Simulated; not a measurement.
# Nb_Si in SiC (F-43m), charge 0

One charge state (0) of a substitutional impurity in SiC (F-43m), run in a cell of 64 host atoms with 1 Si taken out and 1 Nb put in.

Main program and level: unnamed code; plane-wave PAW DFT, PBE; relaxation and single points of a defect supercell.

**1. The starting structure**

The cell holds 64 atoms: 31 Si, 32 C and 1 Nb. Its edges and angles: a = 8.759 Å, b = 8.759 Å, c = 8.759 Å, α = 90.0°, β = 90.0°, γ = 90.0°. It derives from SiC (space group F-43m). Nearest the centre at fractional (0.500, 0.500, 0.500): Nb57 at 0.00 Å, C8 at 1.90 Å, C46 at 1.90 Å, C31 at 1.90 Å, C53 at 1.90 Å, Si58 at 3.10 Å, Si60 at 3.10 Å, Si59 at 3.10 Å.

Screening for the image-charge correction: ε∞ = 7.00, ε0 = 10.39, from a response run on this crystal (DFPT, PBE) at that run's own cell.

The cell's shortest repeat is 8.8 Å.

The run is spin-polarised, with the moment locked to 1 μB.

**2. Relaxing the atoms, PBE**

Random displacements of about 0.05 Å break the site symmetry at the start, so that the relaxation can reach a distorted minimum if there is one. Forces are taken at the zone centre alone. The electron count is odd, so at least one spin is unpaired; this run locks the moment at 1 μB.

q0_M1.relax_smeared/input.yaml

```yaml
crystal:
  lattice:
    - [8.75946076, 0.0, 0.0]
    - [0.0, 0.0, -8.75946076]
    - [0.0, 8.75946076, 0.0]
  atoms:
    - { symbol: Si, position: [0.0, 0.0, 0.0] }
    - { symbol: Si, position: [0.0, 0.25, 0.25] }
    - { symbol: Si, position: [0.25, 0.0, 0.25] }
    - { symbol: Si, position: [0.25, 0.25, 0.0] }
    - { symbol: C, position: [0.125, 0.125, 0.375] }
    - { symbol: C, position: [0.125, 0.375, 0.125] }
    - { symbol: C, position: [0.375, 0.125, 0.125] }
    - { symbol: C, position: [0.375, 0.375, 0.375] }
    - { symbol: Si, position: [0.0, 0.0, 0.5] }
    - { symbol: Si, position: [0.0, 0.25, 0.75] }
    - { symbol: Si, position: [0.25, 0.0, 0.75] }
    - { symbol: Si, position: [0.25, 0.25, 0.5] }
    - { symbol: C, position: [0.125, 0.125, 0.875] }
    - { symbol: C, position: [0.125, 0.375, 0.625] }
    - { symbol: C, position: [0.375, 0.125, 0.625] }
    - { symbol: C, position: [0.375, 0.375, 0.875] }
    - { symbol: Si, position: [0.0, 0.5, 0.0] }
    - { symbol: Si, position: [0.0, 0.75, 0.25] }
    - { symbol: Si, position: [0.25, 0.5, 0.25] }
    - { symbol: Si, position: [0.25, 0.75, 0.0] }
    - { symbol: C, position: [0.125, 0.625, 0.375] }
    - { symbol: C, position: [0.125, 0.875, 0.125] }
    - { symbol: C, position: [0.375, 0.625, 0.125] }
    - { symbol: C, position: [0.375, 0.875, 0.375] }
    - { symbol: Si, position: [0.0, 0.5, 0.5] }
    - { symbol: Si, position: [0.0, 0.75, 0.75] }
    - { symbol: Si, position: [0.25, 0.5, 0.75] }
    - { symbol: Si, position: [0.25, 0.75, 0.5] }
    - { symbol: C, position: [0.125, 0.625, 0.875] }
    - { symbol: C, position: [0.125, 0.875, 0.625] }
    - { symbol: C, position: [0.375, 0.625, 0.625] }
    - { symbol: C, position: [0.375, 0.875, 0.875] }
    - { symbol: Si, position: [0.5, 0.0, 0.0] }
    - { symbol: Si, position: [0.5, 0.25, 0.25] }
    - { symbol: Si, position: [0.75, 0.0, 0.25] }
    - { symbol: Si, position: [0.75, 0.25, 0.0] }
    - { symbol: C, position: [0.625, 0.125, 0.375] }
    - { symbol: C, position: [0.625, 0.375, 0.125] }
    - { symbol: C, position: [0.875, 0.125, 0.125] }
    - { symbol: C, position: [0.875, 0.375, 0.375] }
    - { symbol: Si, position: [0.5, 0.0, 0.5] }
    - { symbol: Si, position: [0.5, 0.25, 0.75] }
    - { symbol: Si, position: [0.75, 0.0, 0.75] }
    - { symbol: Si, position: [0.75, 0.25, 0.5] }
    - { symbol: C, position: [0.625, 0.125, 0.875] }
    - { symbol: C, position: [0.625, 0.375, 0.625] }
    - { symbol: C, position: [0.875, 0.125, 0.625] }
    - { symbol: C, position: [0.875, 0.375, 0.875] }
    - { symbol: Si, position: [0.5, 0.5, 0.0] }
    - { symbol: Si, position: [0.5, 0.75, 0.25] }
    - { symbol: Si, position: [0.75, 0.5, 0.25] }
    - { symbol: Si, position: [0.75, 0.75, 0.0] }
    - { symbol: C, position: [0.625, 0.625, 0.375] }
    - { symbol: C, position: [0.625, 0.875, 0.125] }
    - { symbol: C, position: [0.875, 0.625, 0.125] }
    - { symbol: C, position: [0.875, 0.875, 0.375] }
    - { symbol: Nb, position: [0.5, 0.5, 0.5], spin: 1.0 }
    - { symbol: Si, position: [0.5, 0.75, 0.75] }
    - { symbol: Si, position: [0.75, 0.5, 0.75] }
    - { symbol: Si, position: [0.75, 0.75, 0.5] }
    - { symbol: C, position: [0.625, 0.625, 0.875] }
    - { symbol: C, position: [0.625, 0.875, 0.625] }
    - { symbol: C, position: [0.875, 0.625, 0.625] }
    - { symbol: C, position: [0.875, 0.875, 0.875] }
  host:
    repeats: [2, 2, 2]
    atoms:
      - { symbol: Si, position: [0.0, 0.0, 0.0] }
      - { symbol: Si, position: [0.0, 0.5, 0.5] }
      # ... 6 more atoms of the perfect host
basis:
  ecutwfc: 420
  xc_grid: 2
hamiltonian:
  xc: pbe
kpoints:
  mp_grid: { grid: [1, 1, 1] }
magnetization:
  spin_polarized: true
  initial_magnetization: 1
  spin_locking: { lock_magnetization: hard }
scf:
  occupations: { method: fermi_dirac, width: 0.01 }
  max_iter: 80
output:
  forces: true
  charged_corrections:
    epsilon: 7.0
    static_epsilon: 10.39
    defect_position: [0.5, 0.5, 0.5]
relax:
  f_tol: 0.01
  max_steps: 80
  random_displacement: { amplitude: 0.05, seed: 6124 }
checkpoint:
  write: "../q0_M1.relax_smeared.run"
  compress: false
  write_wavefunctions: true
  write_every: 100000
```

The run is started by

```console
> dft run input.yaml --threads 4 --pin off --max-ram 9420MiB --backend cpu --events-out ev --progress --plain --runs-dir out
```

Numbers of over 12 decimals in the logs are rounded to 6 here.

Log:

```text
[... repeated set-up lines and file paths are left out, and long positions are rounded to six places ...]
Engine: dft, aarch64-unknown-linux-gnu
Pseudopotentials: kind: paw
Pseudopotential: Si, paw, valence charge 4, recommended cutoff 420 eV (normal), Si.paw
Pseudopotential: C, paw, valence charge 4, recommended cutoff 420 eV (normal), C.paw
Pseudopotential: Nb, paw, valence charge 13, recommended cutoff 420 eV (normal), Nb.paw
Functional definition: PBE
  parameter kappa = 0.804
  parameter beta = 0.066725
  exchange = pbe_x(kappa = kappa, mu = beta*pi^2/3)
  correlation = pbe_c(beta = beta)
Crystal: 64 atoms, lattice volume = 672.097 Å³
Basis set: ecut = 420 eV, 13205 PW (Γ), exchange–correlation on 120×120×120 points (8 copies of the dense FFT grid, shifted against one another)
Bands: 197, of which v1, the nominal top of the filled ones, is band 133 counted from 1 (132 counted from 0)
Symmetry: 1 space group operations
k-points: 1
Non-local potential: Si, projectors of the file, l = 0: 2, l = 1: 2, l = 2: 2
Non-local potential: C, projectors of the file, l = 0: 2, l = 1: 2, l = 2: 1
Non-local potential: Nb, projectors of the file, l = 0: 3, l = 1: 2, l = 2: 2, l = 3: 1
PAW form: soft (Blöchl's): semilocal exchange-correlation on the pseudo side does not see the compensation charge
PAW one-centre angular grid: Si, 110 points (default); XC on 64 Gauss nodes
PAW one-centre angular grid: C, 110 points (default); XC on 64 Gauss nodes
PAW one-centre angular grid: Nb, 590 points (default); XC on 64 Gauss nodes
Initial density: superposition of atomic densities (chi_scale 0.1, normalization cell, long waves kept (reshape's long-wave potential 0.23 eV rms))
Starting moments: Σ|m| = 1 μB on 1 of 64 sites
Initial wavefunctions: pseudopotential atomic-orbital guess
Functional: x = pbe(κ = 0.804, μ = 0.219515), c = pbe(β = 0.066725)
SCF iter   1: F=—  HF=-32355.187199 eV  |F-HF|=—  |Δ(HF+E_count)|=         —  Δρ=7.69e-2 (↑7.64e-2 ↓7.69e-2)  dr2=1.98e2  dr2_m=3.90e-2  M=1.000 μB ∫|m|=1.056 μB  β_m=0.30  ethr=3.10e-3  ⟨swp⟩=6.0  Hψ=1787  notcnv=0  defer=42
preconditioner: auto → Kerker (q_TF=auto, 2.336 Å⁻¹)  [metal: Δε(μ)=0.015 eV  Ē_g=12.545 eV  σ=0.010 eV  W_gap=0.36  n_scr=146 (ndim 8)  ℏωp=23.0 eV  f_vac=0.000  D(μ)=43.69/eV (n_scr^D=460)]
spin=Collinear: Kerker preconditioning applied to the charge; magnetization (m = ρ↑ − ρ↓) channel mixes plain (no charge-response kernel on spin).
SCF iter   2: F=—  HF=-32318.101002 eV  |F-HF|=—  |Δ(HF+E_count)|=    3.71e1  Δρ=4.76e-2 (↑4.71e-2 ↓4.76e-2)  dr2=7.71e1  dr2_m=3.40e-2  M=1.000 μB ∫|m|=1.124 μB  β_m=0.53  ethr=3.10e-3  ⟨swp⟩=2.5  Hψ=724  notcnv=0  defer=117
SCF iter   3: F=—  HF=-32295.887619 eV  |F-HF|=—  |Δ(HF+E_count)|=    2.22e1  Δρ=1.09e-2 (↑1.09e-2 ↓1.06e-2)  dr2=2.03e0  dr2_m=4.29e-2  M=1.000 μB ∫|m|=1.158 μB  β_m=0.73  ethr=3.10e-3  ⟨swp⟩=3.0  Hψ=671  notcnv=0  defer=117
SCF iter   4: F=—  HF=-32295.870360 eV  |F-HF|=—  |Δ(HF+E_count)|=   1.73e-2  Δρ=2.53e-3 (↑2.53e-3 ↓2.37e-3)  dr2=1.67e-1  dr2_m=2.97e-3  M=1.000 μB ∫|m|=1.158 μB  β_m=0.76  ethr=7.65e-4  ⟨swp⟩=3.5  Hψ=737  notcnv=0  defer=115
SCF iter   5: F=—  HF=-32295.894679 eV  |F-HF|=—  |Δ(HF+E_count)|=         —  Δρ=8.81e-4 (↑8.81e-4 ↓7.46e-4)  dr2=1.22e-2  dr2_m=1.07e-3  M=1.000 μB ∫|m|=1.166 μB  β_m=0.76  ethr=6.29e-5  ⟨swp⟩=4.0  Hψ=664  notcnv=0  defer=115
Mixer restart at iter 5: flushing history
SCF iter   6: F=—  HF=-32295.898866 eV  |F-HF|=—  |Δ(HF+E_count)|=   4.19e-3  Δρ=3.80e-4 (↑3.80e-4 ↓2.80e-4)  dr2=2.81e-3  dr2_m=1.63e-4  M=1.000 μB ∫|m|=1.170 μB  β_m=0.84  ethr=4.61e-6  ⟨swp⟩=2.0  Hψ=672  notcnv=0  defer=115
SCF iter   7: F=—  HF=-32295.899990 eV  |F-HF|=—  |Δ(HF+E_count)|=   1.12e-3  Δρ=1.58e-4 (↑1.58e-4 ↓1.55e-4)  dr2=7.27e-4  dr2_m=2.25e-5  M=1.000 μB ∫|m|=1.174 μB  β_m=0.91  ethr=1.06e-6  ⟨swp⟩=2.0  Hψ=659  notcnv=0  defer=115
SCF iter   8: F=—  HF=-32295.900222 eV  |F-HF|=—  |Δ(HF+E_count)|=   2.32e-4  Δρ=2.39e-5 (↑2.39e-5 ↓2.02e-5)  dr2=1.50e-5  dr2_m=4.49e-7  M=1.000 μB ∫|m|=1.178 μB  β_m=0.94  ethr=2.74e-7  ⟨swp⟩=2.0  Hψ=634  notcnv=0  defer=115
SCF iter   9: F=—  HF=-32295.900226 eV  |F-HF|=—  |Δ(HF+E_count)|=   4.04e-6  Δρ=1.05e-5 (↑1.05e-5 ↓9.21e-6)  dr2=3.36e-6  dr2_m=4.87e-8  M=1.000 μB ∫|m|=1.179 μB  β_m=0.86  ethr=5.66e-9  ⟨swp⟩=2.0  Hψ=657  notcnv=0  defer=115
SCF iter  10: F=-32295.900226 eV  HF=-32295.900226 eV  |F-HF|=9.14e-8  |Δ(HF+E_count)|=   3.74e-7  Δρ=2.67e-6 (↑2.67e-6 ↓2.38e-6)  dr2=2.31e-7  dr2_m=5.99e-9  M=1.000 μB ∫|m|=1.179 μB  ethr=9.43e-10  ⟨swp⟩=2.0  Hψ=1060  notcnv=0
SCF 1 converged in 10 iterations: F = -32295.900226 eV  dr2 = 2.31e-7
  greatest PAW one-centre occupation: 0.999 electrons in one spin orbital (limit 2), on the Nb atom at site 56 (counted from 0), in its partial waves of l = 0
relax step   1: F+E_penalty+E_count = -32295.90022585 eV  Δ(F+E_penalty+E_count) = +0.000e0 eV  max|allowed force component| = 4.209e0 eV/Å  Δτ_max = 0.0000 Å  (10 SCF iters, dr2 threshold 2.50e-6 eV, accepted)
[... the SCF cycles and remarks between the steps are left out from here to the last step ...]
relax step   2: F+E_penalty+E_count = -32299.14909376 eV  Δ(F+E_penalty+E_count) = -3.249e0 eV  max|allowed force component| = 9.991e-1 eV/Å  Δτ_max = 0.1418 Å  (6 SCF iters, dr2 threshold 1.00e-4 eV, accepted)
relax step   3: F+E_penalty+E_count = -32298.27919358 eV  Δ(F+E_penalty+E_count) = +8.699e-1 eV  max|allowed force component| = 1.636e0 eV/Å  Δτ_max = 0.2000 Å  (7 SCF iters, dr2 threshold 6.24e-5 eV, rejected (line search))
relax step   4: F+E_penalty+E_count = -32299.63306139 eV  Δ(F+E_penalty+E_count) = -4.840e-1 eV  max|allowed force component| = 1.050e-1 eV/Å  Δτ_max = 0.0460 Å  (11 SCF iters, accepted)
relax step   5: F+E_penalty+E_count = -32299.61834402 eV  Δ(F+E_penalty+E_count) = +1.472e-2 eV  max|allowed force component| = 2.546e-1 eV/Å  Δτ_max = 0.0148 Å  (7 SCF iters, dr2 threshold 6.89e-7 eV, rejected (line search))
relax step   6: F+E_penalty+E_count = -32299.63821336 eV  Δ(F+E_penalty+E_count) = -5.152e-3 eV  max|allowed force component| = 1.744e-2 eV/Å  Δτ_max = 0.0061 Å  (8 SCF iters, accepted)
relax step   7: F+E_penalty+E_count = -32299.63829088 eV  Δ(F+E_penalty+E_count) = -7.752e-5 eV  max|allowed force component| = 4.734e-3 eV/Å  Δτ_max = 0.0012 Å  (6 SCF iters, accepted)
SCF iter   1: F=—  HF=-32299.638297 eV  |F-HF|=—  |Δ(HF+E_count)|=         —  Δρ=1.30e-5 (↑1.30e-5 ↓1.24e-5)  dr2=4.46e-6  dr2_m=4.00e-8  M=1.000 μB ∫|m|=1.198 μB  β_m=0.65  ethr=1.83e-8  ⟨swp⟩=4.0  Hψ=859  notcnv=0  defer=114
SCF iter   2: F=—  HF=-32299.638296 eV  |F-HF|=—  |Δ(HF+E_count)|=   1.23e-6  Δρ=4.76e-6 (↑4.76e-6 ↓4.57e-6)  dr2=4.82e-7  dr2_m=8.03e-9  M=1.000 μB ∫|m|=1.198 μB  β_m=0.62  ethr=1.68e-9  ⟨swp⟩=3.0  Hψ=737  notcnv=0  defer=114
iter 3 did not close the SCF: its close was put off for a magnetic moment that had not settled (scf_convergence_deferred on its scf_iter line)
SCF iter   3: F=-32299.638295 eV  HF=-32299.638295 eV  |F-HF|=1.86e-9  |Δ(HF+E_count)|=   9.44e-8  Δρ=1.23e-6 (↑1.23e-6 ↓1.17e-6)  dr2=2.59e-8  dr2_m=7.91e-10  M=1.000 μB ∫|m|=1.198 μB  β_m=0.69  ethr=3.77e-11  ⟨swp⟩=2.0  Hψ=1282  notcnv=0
SCF iter   4: F=-32299.638295 eV  HF=-32299.638295 eV  |F-HF|=2.22e-10  |Δ(HF+E_count)|=   3.41e-9  Δρ=4.36e-7 (↑4.36e-7 ↓4.08e-7)  dr2=3.65e-9  dr2_m=1.30e-10  M=1.000 μB ∫|m|=1.198 μB  ethr=9.77e-12  ⟨swp⟩=1.0  Hψ=1092  notcnv=0
SCF 8 converged in 4 iterations: F = -32299.638295 eV  dr2 = 3.65e-9
relax step   8: F+E_penalty+E_count = -32299.63829546 eV  Δ(F+E_penalty+E_count) = -4.576e-6 eV  max|allowed force component| = 9.249e-4 eV/Å  Δτ_max = 0.0002 Å  (4 SCF iters, accepted)
NSCF: frozen V_eff on 1 k-points
the band table was solved once a step of the walk had ended and its energy, with any forces and stress, was formed, with the checks that follow a solve (2049 applications of the Hamiltonian). They found nothing against the state; [...]
SCF converged after 4 iterations
Magnetization: 1.0000 μB (133.0000 up, 132.0000 down)
Absolute magnetization: 1.2009 μB (∫|ρ↑−ρ↓|, with the PAW one-centre terms)
Spin contamination: 0.0018 ħ² per cell (⟨S²⟩ above its minimum at these occupations)
Per-site moments (μB) at R_I (Å): [(0.00275246, 0.779744), (0.00352695, 0.780048), (0.00308225, 0.779111), [... 61 left out ...]
Free energy (F): -32299.638295 eV
Harris-Foulkes:  -32299.638295 eV  (|F-HF|=2.22e-10)
Internal energy: -32299.638178 eV  (E = F + TS)
E sigma→0 (E₀):  -32299.638237 eV
Entropy (-TS):   -0.000118 eV (-0.002 meV/atom)
Fermi energy:    10.906509 (↑ 10.906768, ↓ 10.263771) eV
--- Per-component energies (eV) ---
  E_band       = 763.521140
  E_kinetic    = 4696.211479
  E_local      = -4617.597680  (includes V_loc(G=0)·N_el)
  E_nonlocal   = 1745.005100
  E_hartree    = 1499.764716
  E_xc         = -3491.024797
  E_vxc        = -3659.196725  (∫ρ·V_xc dr)
  E_paw        = -22147.360126  (= ΣΔE_a)
  E_vpaw       = -400.430542  (= ΣTr[D̂ρ^β])
  E_aug_tail   = 0.000372  (compensation charges beyond the density's cutoff)
  E_ewald      = -9984.637241
  E_smearing   = -0.000118  (= −TS)
  E_closure    = -0.000000  (closes the sum)
  Σ components = -32299.638295   (vs F -32299.638295, Δ=0.00e0)
--- Forces (eV/Å), atoms counted from 1 ---
  atom   1  Si    -0.00013597     0.00039519     0.00032065
  atom   2  Si    -0.00000320    -0.00006944    -0.00013035
  [... 5 atoms left out ...]
  atom   8  C     -0.00005210    -0.00015466     0.00092524
  [... 3 atoms left out ...]
  atom  12  Si    -0.00004978    -0.00014795    -0.00058579
  [... 6 atoms left out ...]
  atom  19  Si    -0.00016900    -0.00020936    -0.00018835
  [... 7 atoms left out ...]
  atom  27  Si     0.00027382    -0.00052982    -0.00019763
  [... 3 atoms left out ...]
  atom  31  C      0.00019620     0.00057200     0.00088876
  [... 10 atoms left out ...]
  atom  42  Si    -0.00014208    -0.00002049    -0.00023605
  [... 1 atom left out ...]
  atom  44  Si     0.00034181     0.00033095     0.00013020
  [... 1 atom left out ...]
  atom  46  C     -0.00058578    -0.00011733     0.00004299
  [... 6 atoms left out ...]
  atom  53  C      0.00005176    -0.00060809    -0.00011752
  [... 3 atoms left out ...]
  atom  57  Nb     0.00011142     0.00033351    -0.00044916
  [... 7 atoms left out ...]
  max |Σ_I F_I| component: 3.28e-5 eV/Å
--- Band table (eV) ---
  k-point 0 ↑: bands = ["-44.9649", "-21.2182", "-21.2181", "-21.1856", [... 189 left out ...] "18.2136", "18.2136", "18.2801", "18.2801"]
  k-point 0 ↓: bands = ["-44.9572", "-21.2151", "-21.2151", "-21.1690", [... 189 left out ...] "18.2510", "18.2510", "18.3302", "18.3302"]
--- Relaxed structure (8 steps of the walk, 6 accepted, 0 SCFs on fresh bases) ---
  F+E_penalty+E_count = -32299.63829546 eV   max|allowed force component| = 9.249e-4 eV/Å
  atoms:
    - { symbol: Si, position: [0.000386, -0.000511, -0.000447] }
    - { symbol: Si, position: [0.000499, 0.249875, 0.249945] }
    [... 5 atoms left out ...]
    - { symbol: C, position: [0.366366, 0.365906, 0.365972] }
    [... 3 atoms left out ...]
    - { symbol: Si, position: [0.245955, 0.247067, 0.501275] }
    [... 6 atoms left out ...]
    - { symbol: Si, position: [0.245955, 0.501206, 0.247140] }
    [... 7 atoms left out ...]
    - { symbol: Si, position: [0.245903, 0.498158, 0.754037] }
    [... 3 atoms left out ...]
    - { symbol: C, position: [0.365505, 0.634371, 0.634427] }
    [... 10 atoms left out ...]
    - { symbol: Si, position: [0.498671, 0.247069, 0.753988] }
    [... 1 atom left out ...]
    - { symbol: Si, position: [0.752658, 0.247215, 0.497594] }
    [... 1 atom left out ...]
    - { symbol: C, position: [0.633978, 0.365899, 0.633576] }
    [... 6 atoms left out ...]
    - { symbol: C, position: [0.633968, 0.633504, 0.365979] }
    [... 3 atoms left out ...]
    - { symbol: Nb, position: [0.499849, 0.500016, 0.500095] }
    [... 7 atoms left out ...]
```

It took 57 s on 4 threads of Arm Neoverse V1, shared host; peak memory 1.1 GiB; 3.6 min of CPU time.

The steps of the relaxation:

```csv
step,energy less that of the first step (eV),largest force component (eV/Å)
1,0.0000,4.2087
2,-3.2489,0.9991
3,-2.3790,1.6361
4,-3.7328,0.1050
5,-3.7181,0.2546
6,-3.7380,0.0174
7,-3.7381,0.0047
8,-3.7381,0.0009
```

Relaxation steps 3, 5 were tried and not accepted.

The atoms that moved most (Å, from the sites as typed, ahead of the random displacement):

```csv
atom,dx,dy,dz,length
C31,-0.082,0.082,-0.082,0.142
C46,0.080,0.074,0.080,0.135
C8,-0.074,-0.080,0.080,0.135
C53,0.080,-0.080,-0.074,0.135
Si27,-0.035,0.034,0.016,0.051
Si28,-0.034,-0.016,-0.034,0.051
Si58,0.016,0.034,-0.034,0.051
Si12,-0.034,0.010,0.026,0.044
```

The largest force component ends at 0.0009 eV/Å, within the tolerance of 0.01 eV/Å. The energy fell by 3.74 eV, counted from the randomly displaced start.

Neighbours of Nb57 at the end:

```csv
atom,distance (Å)
C8,2.032
C53,2.032
C46,2.032
C31,2.038
Si44,3.132
Si34,3.132
Si51,3.132
Si42,3.139
Si12,3.139
Si59,3.139
Si19,3.139
Si50,3.139
Si60,3.139
Si27,3.146
Si58,3.146
Si28,3.146
```

[end of part 1 of 2]

[Logs are printed without paths, hosts, clocks, repeated set-up lines and the standing remarks that a program may print on its own settings, such as how far it seeks lower states.]

[Hosts, paths, dates, database ids (printed as entryN), source tags and the programs' standing remarks are cut or masked in the printed files.]

[A defect's name tells the site on which it was built; relaxed atoms can leave that site.]

[For some hosts the program warned that the k-mesh of the response run may be too coarse for force constants and the static dielectric constant; such warnings are not shown here.]
